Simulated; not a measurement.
# Bands by layer and vacuum level of the (100) face of rock-salt LiF (16-atom slab)

Wanted: the bands by layer, the work function or ionisation potential, and valence spectra of the (100) face of rock-salt LiF (16-atom slab).

Program: an electronic-structure code. Level of theory: DFT, PBEsol, plane-wave PAW, scalar-relativistic; PAW set soft_1. Results are calculated unless marked as measured.

### 1. The structure

The cell holds 16 atoms: 8 F and 8 Li. Its edges and angles: a = 2.848 Å, b = 4.028 Å, c = 30.098 Å, α = 90.0°, β = 90.0°, γ = 135.0°. It derives from LiF. How the cell was made: stoichiometric; both faces alike; atoms in the cell: 16. Regions: L1, 2 atoms (1 Li and 1 F); L2, 2 atoms (1 Li and 1 F); L3, 2 atoms (1 Li and 1 F); mid, 4 atoms (2 F and 2 Li); rest, 6 atoms (3 F and 3 Li). Vacuum lies along c.

### 2. Relaxation

Levels and vacuum steps follow bond lengths, so the atoms are relaxed first. 4 atoms are held to stand for the bulk.

Contents of input.yaml:

```yaml
crystal:
  lattice:
    - [2.8482261146, 0.0, 0.0]
    - [-2.8482261146, 2.8482261146, 0.0]
    - [0.0, 0.0, 30.098]
  atoms:
    - { symbol: F, position: [1.0, 0.5, 0.734201608] }
    - { symbol: Li, position: [1.0, 1.0, 0.734201608] }
    - { symbol: F, position: [1.0, 1.0, 0.667286863] }
    - { symbol: Li, position: [1.0, 0.5, 0.667286863] }
    - { symbol: F, position: [1.0, 0.5, 0.600372118] }
    - { symbol: Li, position: [1.0, 1.0, 0.600372118] }
    - { symbol: F, position: [1.0, 1.0, 0.533457373] }
    - { symbol: Li, position: [1.0, 0.5, 0.533457373] }
    - { symbol: F, position: [1.0, 0.5, 0.466542627] }
    - { symbol: Li, position: [1.0, 1.0, 0.466542627] }
    - { symbol: F, position: [1.0, 1.0, 0.399627882] }
    - { symbol: Li, position: [1.0, 0.5, 0.399627882] }
    - { symbol: F, position: [1.0, 0.5, 0.332713137] }
    - { symbol: Li, position: [1.0, 1.0, 0.332713137] }
    - { symbol: F, position: [1.0, 1.0, 0.265798392] }
    - { symbol: Li, position: [1.0, 0.5, 0.265798392] }
kpoints:
  mp_grid: { grid: [10, 10, 1] }
scf:
  occupations: { method: fermi_dirac, width: 0.02 }
  n_extra_bands: 13
hamiltonian:
  xc: pbesol
  pseudopotentials: { kind: paw, paw: { folder: soft_1 }, xc_functional: pbe }
output:
  forces: true
  write_potential: true
  volumetric_format: []
relax:
  f_tol: 0.03
  max_steps: 45
  constraints: [{ sites: [6, 7, 8, 9] }]
```

Started as:

```
$ dft run input.yaml --threads 4 --pin off --max-ram 11264MiB --backend cpu --events-out ev --progress --plain --runs-dir out
```

Numbers of over 12 decimals in the logs are rounded to 6 here.

Output:

```text
scf.n_extra_bands = 13 over 40 filled bands (N_el = 80.0): the run solves 53 bands
Engine: dft, aarch64-unknown-linux-gnu
Pseudopotentials: kind: paw
Pseudopotential: F, paw, valence charge 7, recommended cutoff 420 eV (normal), soft_1/F.paw
Pseudopotential: Li, paw, valence charge 3, recommended cutoff 420 eV (normal), soft_1/Li.paw
Functional definition: PBEsol
  exchange = pbesol_x
  correlation = pbesol_c
Crystal: 16 atoms, lattice volume = 244.167 Å³
Basis set: ecut = 420 eV, 4809 PW (Γ), exchange–correlation on 40×54×432 points (8 copies of the dense FFT grid, shifted against one another)
Bands: 53, of which v1, the nominal top of the filled ones, is band 40 counted from 1 (39 counted from 0)
Symmetry: 16 space group operations
Space group: P4/nmm (ITA 129), of the structure as read, at distance tolerance 6.3e-5 Å
k-points: 21 of 100
Non-local potential: F, projectors of the file, l = 0: 2, l = 1: 2, l = 2: 1
Non-local potential: Li, projectors of the file, l = 0: 3, l = 1: 2, l = 2: 1
PAW form: soft (Blöchl's): semilocal exchange-correlation on the pseudo side does not see the compensation charge
PAW frozen core: F, regenerated for the run's functional, and the local potential with it (the file was generated under x = pbe(κ = 0.804, μ = 0.219515), c = pbe(β = 0.066725))
PAW one-centre angular grid: F, 110 points (default); XC on 64 Gauss nodes
PAW one-centre angular grid: Li, 110 points (default); XC on 64 Gauss nodes
Initial density: superposition of atomic densities (neutral atoms: chi_scale 0, normalization atom)
Initial wavefunctions: pseudopotential atomic-orbital guess
Functional: x = pbesol(κ = 0.804, μ = 0.123457), c = pbesol(β = 0.046)
SCF iter   1: F=—  HF=-8056.365639 eV  |F-HF|=—  |Δ(HF+E_count)|=         —  Δρ=7.39e-2  dr2=1.35e1  ethr=3.10e-3  ⟨swp⟩=12.2  Hψ=6284  notcnv=0  defer=7
preconditioner: auto → Resta (q_TF=auto, 2.265 Å⁻¹)  ε∞=1.9  [insulator: Δε(μ)=9.384 eV  Ē_g=19.858 eV  σ=0.020 eV  W_gap=1.00  n_scr=40 (ndim 8)  ℏωp=19.0 eV  f_vac=0.412  D(μ)=0.00/eV (n_scr^D=0)  ε∞_Penn≈1.9  vacuum switching on, ρ_ref=2.9e-2 e/Å³]
SCF iter   2: F=—  HF=-8052.330343 eV  |F-HF|=—  |Δ(HF+E_count)|=    4.04e0  Δρ=3.33e-2  dr2=1.17e0  ethr=3.10e-3  ⟨swp⟩=3.0  Hψ=2238  notcnv=0  defer=115
SCF iter   3: F=—  HF=-8052.103340 eV  |F-HF|=—  |Δ(HF+E_count)|=   2.27e-1  Δρ=1.15e-2  dr2=3.23e-1  ethr=1.46e-3  ⟨swp⟩=4.9  Hψ=2726  notcnv=0  defer=109
SCF iter   4: F=—  HF=-8052.093589 eV  |F-HF|=—  |Δ(HF+E_count)|=   9.75e-3  Δρ=4.81e-3  dr2=5.35e-2  ethr=4.04e-4  ⟨swp⟩=6.5  Hψ=2350  notcnv=0  defer=103
SCF iter   5: F=—  HF=-8052.093532 eV  |F-HF|=—  |Δ(HF+E_count)|=   5.66e-5  Δρ=1.44e-3  dr2=3.71e-3  ethr=6.68e-5  ⟨swp⟩=6.1  Hψ=2372  notcnv=0  defer=115
SCF iter   6: F=—  HF=-8052.093560 eV  |F-HF|=—  |Δ(HF+E_count)|=   2.84e-5  Δρ=2.08e-4  dr2=5.82e-5  ethr=4.64e-6  ⟨swp⟩=4.1  Hψ=1919  notcnv=0  defer=107
SCF iter   7: F=-8052.093642 eV  HF=-8052.093642 eV  |F-HF|=4.29e-7  |Δ(HF+E_count)|=   8.19e-5  Δρ=3.35e-5  dr2=2.29e-6  ethr=2.81e-8  ⟨swp⟩=10.1  Hψ=8962  notcnv=0
SCF 1 converged in 7 iterations: F = -8052.093642 eV  dr2 = 2.29e-6
  greatest PAW one-centre occupation: 1.000 electrons in one spin orbital (limit 2), on the Li atom at site 13 (counted from 0), in its partial waves of l = 0
relax step   1: F+E_penalty+E_count = -8052.09364182 eV  Δ(F+E_penalty+E_count) = +0.000e0 eV  max|allowed force component| = 3.351e-1 eV/Å  Δτ_max = 0.0000 Å  (7 SCF iters, dr2 threshold 2.25e-5 eV, accepted)
Initial density: handed on by an earlier stage of this run
Initial wavefunctions: those handed on with the density
iter 1 solved again at ethr=6.25e-6 eV; its pass at ethr=3.10e-3 eV (dr2=5.00e-3 eV) is discarded
SCF iter   1: F=—  HF=-8052.113289 eV  |F-HF|=—  |Δ(HF+E_count)|=         —  Δρ=6.49e-4  dr2=5.08e-3  ethr=6.25e-6  ⟨swp⟩=3.6  Hψ=3872  notcnv=0  defer=105
preconditioner: auto → Resta (q_TF=auto, 2.265 Å⁻¹)  ε∞=2.2  [insulator: Δε(μ)=6.886 eV  Ē_g=17.420 eV  σ=0.020 eV  W_gap=1.00  n_scr=40 (ndim 8)  ℏωp=19.0 eV  f_vac=0.452  D(μ)=0.00/eV (n_scr^D=0)  ε∞_Penn≈2.2  vacuum switching on, ρ_ref=2.2e-2 e/Å³]
SCF iter   2: F=—  HF=-8052.112564 eV  |F-HF|=—  |Δ(HF+E_count)|=   7.25e-4  Δρ=3.35e-4  dr2=1.31e-3  ethr=6.25e-6  ⟨swp⟩=4.4  Hψ=1832  notcnv=0  defer=106
SCF iter   3: F=—  HF=-8052.112411 eV  |F-HF|=—  |Δ(HF+E_count)|=   1.53e-4  Δρ=1.87e-4  dr2=5.47e-5  ethr=1.63e-6  ⟨swp⟩=4.8  Hψ=2077  notcnv=0  defer=102
SCF iter   4: F=—  HF=-8052.112408 eV  |F-HF|=—  |Δ(HF+E_count)|=   3.74e-6  Δρ=9.67e-5  dr2=1.27e-5  ethr=8.78e-9  ⟨swp⟩=10.8  Hψ=9144  notcnv=0
SCF iter   5: F=-8052.112406 eV  HF=-8052.112407 eV  |F-HF|=3.60e-7  |Δ(HF+E_count)|=   8.85e-7  Δρ=2.87e-5  dr2=1.17e-6  ethr=8.78e-9  ⟨swp⟩=9.9  Hψ=7938  notcnv=0
SCF 2 converged in 5 iterations: F = -8052.112406 eV  dr2 = 1.17e-6
  Residual-converged pass: ⟨swp⟩=1.0  Hψ=1197  notcnv=0  max |occ|·‖R‖ = 7.0e-9 eV (tolerance 1.0e-8 eV)  dr2=1.17e-6  dr2_onsite=8.57e-8  max |Δocc| = 0.0e0
  greatest PAW one-centre occupation: 1.000 electrons in one spin orbital (limit 2), on the Li atom at site 11 (counted from 0), in its partial waves of l = 0
relax step   2: F+E_penalty+E_count = -8052.11240645 eV  Δ(F+E_penalty+E_count) = -1.876e-2 eV  max|allowed force component| = 1.215e-1 eV/Å  Δτ_max = 0.0367 Å  (5 SCF iters, dr2 threshold 7.02e-6 eV, accepted)
SCF iter   1: F=—  HF=-8052.116721 eV  |F-HF|=—  |Δ(HF+E_count)|=         —  Δρ=9.53e-4  dr2=2.95e-3  ethr=6.89e-5  ⟨swp⟩=6.2  Hψ=2895  notcnv=0  defer=98
preconditioner: auto → Resta (q_TF=auto, 2.265 Å⁻¹)  ε∞=2.2  [insulator: Δε(μ)=7.172 eV  Ē_g=17.550 eV  σ=0.020 eV  W_gap=1.00  n_scr=40 (ndim 8)  ℏωp=19.0 eV  f_vac=0.453  D(μ)=0.00/eV (n_scr^D=0)  ε∞_Penn≈2.2  vacuum switching on, ρ_ref=2.2e-2 e/Å³]
SCF iter   2: F=—  HF=-8052.116901 eV  |F-HF|=—  |Δ(HF+E_count)|=   1.80e-4  Δρ=5.26e-4  dr2=8.34e-4  ethr=3.69e-6  ⟨swp⟩=4.0  Hψ=1925  notcnv=0  defer=98
SCF iter   3: F=—  HF=-8052.116952 eV  |F-HF|=—  |Δ(HF+E_count)|=   5.15e-5  Δρ=1.97e-4  dr2=5.32e-5  ethr=1.04e-6  ⟨swp⟩=4.6  Hψ=2090  notcnv=0  defer=98
SCF iter   4: F=—  HF=-8052.116944 eV  |F-HF|=—  |Δ(HF+E_count)|=   8.33e-6  Δρ=6.76e-5  dr2=6.61e-6  ethr=6.65e-8  ⟨swp⟩=2.0  Hψ=1662  notcnv=0  defer=98
SCF iter   5: F=-8052.116945 eV  HF=-8052.116945 eV  |F-HF|=1.02e-7  |Δ(HF+E_count)|=   5.69e-7  Δρ=1.35e-5  dr2=2.80e-7  ethr=1.15e-9  ⟨swp⟩=9.9  Hψ=7203  notcnv=0
SCF 3 converged in 5 iterations: F = -8052.116945 eV  dr2 = 2.80e-7
  Residual-converged pass: ⟨swp⟩=1.0  Hψ=1197  notcnv=0  max |occ|·‖R‖ = 7.0e-9 eV (tolerance 1.0e-8 eV)  dr2=2.80e-7  dr2_onsite=1.27e-8  max |Δocc| = 0.0e0
relax step   3: F+E_penalty+E_count = -8052.11694465 eV  Δ(F+E_penalty+E_count) = -4.538e-3 eV  max|allowed force component| = 3.203e-2 eV/Å  Δτ_max = 0.0350 Å  (5 SCF iters, dr2 threshold 9.23e-7 eV, accepted)
SCF iter   1: F=—  HF=-8052.119234 eV  |F-HF|=—  |Δ(HF+E_count)|=         —  Δρ=1.09e-3  dr2=4.45e-3  ethr=2.95e-5  ⟨swp⟩=6.0  Hψ=2793  notcnv=0  defer=101
preconditioner: auto → Resta (q_TF=auto, 2.265 Å⁻¹)  ε∞=2.2  [insulator: Δε(μ)=7.192 eV  Ē_g=17.607 eV  σ=0.020 eV  W_gap=1.00  n_scr=40 (ndim 8)  ℏωp=19.0 eV  f_vac=0.454  D(μ)=0.00/eV (n_scr^D=0)  ε∞_Penn≈2.2  vacuum switching on, ρ_ref=2.2e-2 e/Å³]
SCF iter   2: F=—  HF=-8052.118378 eV  |F-HF|=—  |Δ(HF+E_count)|=   8.56e-4  Δρ=5.26e-4  dr2=9.46e-4  ethr=5.56e-6  ⟨swp⟩=3.7  Hψ=1892  notcnv=0  defer=98
SCF iter   3: F=—  HF=-8052.118327 eV  |F-HF|=—  |Δ(HF+E_count)|=   5.10e-5  Δρ=1.38e-4  dr2=2.63e-5  ethr=1.18e-6  ⟨swp⟩=4.5  Hψ=1937  notcnv=0  defer=98
SCF iter   4: F=—  HF=-8052.118145 eV  |F-HF|=—  |Δ(HF+E_count)|=   1.82e-4  Δρ=6.59e-5  dr2=6.00e-6  ethr=3.29e-8  ⟨swp⟩=2.1  Hψ=1984  notcnv=0  defer=98
SCF iter   5: F=—  HF=-8052.118145 eV  |F-HF|=—  |Δ(HF+E_count)|=   2.40e-7  Δρ=1.94e-5  dr2=5.31e-7  ethr=7.49e-9  ⟨swp⟩=2.0  Hψ=1440  notcnv=0  defer=98
SCF iter   6: F=-8052.118145 eV  HF=-8052.118145 eV  |F-HF|=4.45e-8  |Δ(HF+E_count)|=   1.46e-7  Δρ=7.40e-6  dr2=7.76e-8  ethr=1.25e-10  ⟨swp⟩=9.0  Hψ=6735  notcnv=0
SCF 4 converged in 6 iterations: F = -8052.118145 eV  dr2 = 7.76e-8
relax step   4: F+E_penalty+E_count = -8052.11814535 eV  Δ(F+E_penalty+E_count) = -1.201e-3 eV  max|allowed force component| = 2.954e-3 eV/Å  Δτ_max = 0.0253 Å  (6 SCF iters, accepted)
NSCF: frozen V_eff on 21 k-points
the band table was solved once a step of the walk had ended and its energy, with any forces and stress, was formed, with the checks that follow a solve (7373 applications of the Hamiltonian). They found nothing against the state; the energy, forces and stress were not computed again (output.eigenvalues in the input reference)
WARN: The output density's exchange-correlation potential varies sharply where the density is thin. Do not read a vacuum level from v_tot or v_xc, or from such a field of the output density. On a cell that repeats whose density bears no net charge and no dipole along the vacuum's axis use v_es (v_loc + v_h of the components); under efield.dipole_correction with no amplitude use v_es + v_field, which holds any externa [...]
SCF converged after 6 iterations
Free energy (F): -8052.118145 eV
Harris-Foulkes:  -8052.118145 eV  (|F-HF|=4.45e-8)
Internal energy: -8052.118145 eV  (E = F + TS)
E sigma→0 (E₀):  -8052.118145 eV
Fermi energy:    0.460930 eV
--- Per-component energies (eV) ---
  E_band       = -1258.517535
  E_kinetic    = 1722.413762
  E_local      = -84772.418357  (includes V_loc(G=0)·N_el)
  E_nonlocal   = 544.558158
  E_hartree    = 41423.563301
  E_xc         = -685.805121
  E_vxc        = -885.845253  (∫ρ·V_xc dr)
  E_paw        = -1766.738308  (= ΣΔE_a)
  E_vpaw       = -714.372176  (= ΣTr[D̂ρ^β])
  E_aug_tail   = 0.008156  (compensation charges beyond the density's cutoff)
  E_ewald      = 35481.960722
  E_core_change = 0.339541  (= ΣΔE_core)
  E_smearing   = -0.000000  (= −TS)
  E_closure    = -0.000000  (closes the sum)
  Σ components = -8052.118145   (vs F -8052.118145, Δ=0.00e0)
--- Forces (eV/Å), atoms counted from 1 ---
  atom   1  F      0.00000000     0.00000000    -0.00288806
  atom   2  Li    -0.00000000     0.00000000    -0.00295400
  atom   3  F     -0.00000000    -0.00000000    -0.00241301
  atom   4  Li     0.00000000     0.00000000     0.00007351
  atom   5  F     -0.00000000    -0.00000000    -0.00051826
  atom   6  Li    -0.00000000     0.00000000     0.00000411
  atom   7  F     -0.00000000     0.00000000    -0.03325390
  atom   8  Li    -0.00000000    -0.00000000    -0.01342501
  atom   9  F     -0.00000000     0.00000000     0.03325390
  atom  10  Li    -0.00000000    -0.00000000     0.01342501
  atom  11  F     -0.00000000    -0.00000000     0.00051826
  atom  12  Li    -0.00000000     0.00000000    -0.00000411
  atom  13  F     -0.00000000    -0.00000000     0.00241301
  atom  14  Li     0.00000000     0.00000000    -0.00007351
  atom  15  F      0.00000000     0.00000000     0.00288806
  atom  16  Li     0.00000000     0.00000000     0.00295400
  max |Σ_I F_I| component: 2.60e-18 eV/Å
--- Band table (eV; the first three rows and the last of 21) ---
  k-point 0: bands = [... 36 lower, -3.1680, -3.1680, -3.1452, -3.1452, 3.9298, 3.9567, 4.9454, 5.7335, ... 9 higher]
  k-point 1: bands = [... 36 lower, -3.2212, -3.1869, -3.1561, -3.1377, 4.1088, 4.1351, 5.1297, 5.9186, ... 9 higher]
  k-point 2: bands = [... 36 lower, -3.2499, -3.2471, -3.1259, -3.1179, 4.6316, 4.6554, 5.6765, 6.4568, ... 9 higher]
  k-point 20: bands = [... 36 lower, -4.0302, -4.0302, -3.4478, -3.4478, 11.4461, 11.4461, 11.4780, 11.4780, ... 9 higher]
--- Relaxed structure (4 steps of the walk, 4 accepted, 0 SCFs on fresh bases) ---
  F+E_penalty+E_count = -8052.11814535 eV   max|allowed force component| = 2.954e-3 eV/Å
  atoms:
    - { symbol: F, position: [1.0, 0.5, 0.733173] }
    - { symbol: Li, position: [1.0, 1.0, 0.731007] }
    - { symbol: F, position: [1.0, 1.0, 0.666100] }
    - { symbol: Li, position: [1.0, 0.5, 0.666516] }
    - { symbol: F, position: [1.0, 0.5, 0.599863] }
    - { symbol: Li, position: [1.0, 1.0, 0.599790] }
    - { symbol: F, position: [1.0, 1.0, 0.533457] }
    - { symbol: Li, position: [1.0, 0.5, 0.533457] }
    - { symbol: F, position: [1.0, 0.5, 0.466543] }
    - { symbol: Li, position: [1.0, 1.0, 0.466543] }
    - { symbol: F, position: [1.0, 1.0, 0.400137] }
    - { symbol: Li, position: [1.0, 0.5, 0.400210] }
    - { symbol: F, position: [1.0, 0.5, 0.333900] }
    - { symbol: Li, position: [1.0, 1.0, 0.333484] }
    - { symbol: F, position: [1.0, 1.0, 0.266827] }
    - { symbol: Li, position: [1.0, 0.5, 0.268993] }
```

It took 15 s on 4 threads of Arm Neoverse V2, shared host; peak memory 0.76 GiB; 58 s of CPU time.

Relaxation path:

| step | energy less that of the first step (eV) | largest force component (eV/Å) |
| --- | --- | --- |
| 1 | 0.0000 | 0.3351 |
| 2 | -0.0188 | 0.1215 |
| 3 | -0.0233 | 0.0320 |
| 4 | -0.0245 | 0.0030 |

The run keeps the 16 symmetry operations that it works with, so distortions that break them were not tested.

The atoms that moved most (Å):

| atom | dx | dy | dz | length |
| --- | --- | --- | --- | --- |
| Li16 | 0.000 | 0.000 | 0.096 | 0.096 |
| Li2 | 0.000 | 0.000 | -0.096 | 0.096 |
| F13 | 0.000 | 0.000 | 0.036 | 0.036 |
| F3 | 0.000 | 0.000 | -0.036 | 0.036 |
| F15 | 0.000 | 0.000 | 0.031 | 0.031 |
| F1 | 0.000 | 0.000 | -0.031 | 0.031 |
| Li14 | 0.000 | 0.000 | 0.023 | 0.023 |
| Li4 | 0.000 | 0.000 | -0.023 | 0.023 |

This step gave:

| Quantity | Value |
| --- | --- |
| free energy | -8052.1181 eV |
| Fermi energy | 0.4609 eV |
| symmetry operations | 16 |
| gap on the k-mesh | 6.979 eV |
| ionisation potential, upper face | 7.681 eV |
| upper vacuum level less the lowest empty level (Kohn–Sham affinity) | 0.7023 eV |
| ionisation potential, lower face | 7.681 eV |

The relaxation ends 1.5 meV an atom lower, with a largest force component of 0.0030 eV/Å on the free atoms.

### 3. Layer-resolved bands, DOS and potential

The main run: bands along the zone's path, each state's share in the top and middle regions, the DOS and the planar potential.

Contents of input.yaml:

```yaml
crystal:
  lattice:
    - [2.8482261146, 0.0, 0.0]
    - [-2.8482261146, 2.8482261146, 0.0]
    - [0.0, 0.0, 30.098]
  atoms:
    - { symbol: F, position: [1.0, 0.5, 0.7331731181] }
    - { symbol: Li, position: [1.0, 1.0, 0.7310071908] }
    - { symbol: F, position: [1.0, 1.0, 0.6660999973] }
    - { symbol: Li, position: [1.0, 0.5, 0.666515708] }
    - { symbol: F, position: [1.0, 0.5, 0.5998632354] }
    - { symbol: Li, position: [1.0, 1.0, 0.599789906] }
    - { symbol: F, position: [1.0, 1.0, 0.533457373] }
    - { symbol: Li, position: [1.0, 0.5, 0.533457373] }
    - { symbol: F, position: [1.0, 0.5, 0.466542627] }
    - { symbol: Li, position: [1.0, 1.0, 0.466542627] }
    - { symbol: F, position: [1.0, 1.0, 0.4001367646] }
    - { symbol: Li, position: [1.0, 0.5, 0.400210094] }
    - { symbol: F, position: [1.0, 0.5, 0.3339000027] }
    - { symbol: Li, position: [1.0, 1.0, 0.333484292] }
    - { symbol: F, position: [1.0, 1.0, 0.2668268819] }
    - { symbol: Li, position: [1.0, 0.5, 0.2689928092] }
kpoints:
  mp_grid: { grid: [12, 12, 1] }
scf:
  occupations: { method: fermi_dirac, width: 0.02 }
  n_extra_bands: 13
hamiltonian:
  xc: pbesol
  pseudopotentials: { kind: paw, paw: { folder: soft_1 }, xc_functional: pbe }
output:
  forces: true
  write_potential: true
  volumetric_format: []
  dos:
    projected: true
    de: 0.05
    e_range: [-30, 12]
    method: { smearing: { sigma: 0.12, scheme: gaussian } }
  eigenstates:
    kpoints:
      - [0.5, 0.0, 0.0]
      - [0.45, 0.0, 0.0]
      - [0.4, 0.0, 0.0]
      - [0.35, 0.0, 0.0]
      - [0.3, 0.0, 0.0]
      - [0.25, 0.0, 0.0]
      # [... 22 more points ...]
      - [0.07142857, 0.07142857, 0.0]
      - [0.03571429, 0.03571429, 0.0]
    e_range: [-8.0, 6.0]
    unfold:
      supercell_matrix: [[1, 0, 0], [0, 1, 0], [0, 0, 1]]
      layers:
        axis: 3
        edges: [0.133927, 0.367019, 0.399807, 0.600193, 0.63298, 0.866071]
```

Output:

```text
[...]
Crystal: 16 atoms, lattice volume = 244.167 Å³
Basis set: ecut = 420 eV, 4809 PW (Γ), exchange–correlation on 40×54×432 points (8 copies of the dense FFT grid, shifted against one another)
Bands: 53, of which v1, the nominal top of the filled ones, is band 40 counted from 1 (39 counted from 0)
Symmetry: 16 space group operations
[...]
k-points: 28 of 144
[...]
SCF iter   1: F=—  HF=-8056.269057 eV  |F-HF|=—  |Δ(HF+E_count)|=         —  Δρ=7.37e-2  dr2=1.33e1  ethr=3.10e-3  ⟨swp⟩=11.7  Hψ=8305  notcnv=0  defer=12
[...]
SCF iter   9: F=-8052.118185 eV  HF=-8052.118185 eV  |F-HF|=3.29e-9  |Δ(HF+E_count)|=   1.63e-7  Δρ=2.07e-6  dr2=6.40e-9  ethr=1.25e-10  ⟨swp⟩=23.6  Hψ=14429  notcnv=0
SCF 1 converged in 9 iterations: F = -8052.118185 eV  dr2 = 6.40e-9
[...]
NSCF: frozen V_eff on 30 k-points
[...]
SCF converged after 9 iterations
Free energy (F): -8052.118185 eV
[...]
Internal energy: -8052.118185 eV  (E = F + TS)
E sigma→0 (E₀):  -8052.118185 eV
Fermi energy:    0.462565 eV
[...]
--- Forces (eV/Å), atoms counted from 1 ---
  atom   1  F      0.00000000    -0.00000000    -0.00288277
  atom   2  Li     0.00000000     0.00000000    -0.00297989
  atom   3  F      0.00000000     0.00000000    -0.00238137
  atom   4  Li     0.00000000     0.00000000     0.00004194
  atom   5  F      0.00000000     0.00000000    -0.00052104
  atom   6  Li     0.00000000    -0.00000000     0.00000414
  atom   7  F      0.00000000     0.00000000    -0.03327083
  atom   8  Li     0.00000000     0.00000000    -0.01342239
  atom   9  F      0.00000000     0.00000000     0.03327083
  atom  10  Li     0.00000000     0.00000000     0.01342239
  atom  11  F      0.00000000     0.00000000     0.00052104
  atom  12  Li     0.00000000    -0.00000000    -0.00000414
  atom  13  F      0.00000000     0.00000000     0.00238137
  atom  14  Li    -0.00000000     0.00000000    -0.00004194
  atom  15  F      0.00000000    -0.00000000     0.00288277
  atom  16  Li     0.00000000     0.00000000     0.00297989
  max |Σ_I F_I| component: 1.30e-18 eV/Å
--- Band table (eV; the first three rows and the last of 28) ---
  k-point 0: bands = [... 36 lower, -3.1682, -3.1682, -3.1453, -3.1453, 3.9297, 3.9566, 4.9445, 5.7333, ... 9 higher]
  k-point 1: bands = [... 36 lower, -3.2285, -3.1766, -3.1598, -3.1401, 4.0543, 4.0808, 5.0727, 5.8621, ... 9 higher]
  k-point 2: bands = [... 36 lower, -3.2581, -3.2256, -3.1375, -3.1258, 4.4207, 4.4456, 5.4538, 6.2401, ... 9 higher]
  k-point 27: bands = [... 36 lower, -4.0302, -4.0302, -3.4481, -3.4481, 11.4459, 11.4459, 11.4780, 11.4780, ... 9 higher]
```

Run time: 13 s. Hardware: 4 threads; peak memory 0.81 GiB.

Numbers from this step:

| Item | Value |
| --- | --- |
| free energy | -8052.1182 eV |
| Fermi energy | 0.4626 eV |
| zero of energy | valence-band maximum |
| share of occupied states in no projected shell | 0.0073 of the occupied states in the window |
| ionisation potential, upper face | 7.682 eV |
| upper vacuum level less the lowest empty level (Kohn–Sham affinity) | 0.7025 eV |
| ionisation potential, lower face | 7.682 eV |

(Part 1 of 3 ends here.)

[Logs are printed without paths, hosts, clocks, repeated set-up lines and the standing remarks that a program may print on its own settings, such as how far it seeks lower states.]

[Hosts, paths, dates, database ids (printed as entryN), source tags and the programs' standing remarks are cut or masked in the printed files.]

[Maps of the electrostatic potential energy from the program leave out the sawtooth potential of an applied field or a dipole correction, so their vacuum need not be flat; work functions include it.]
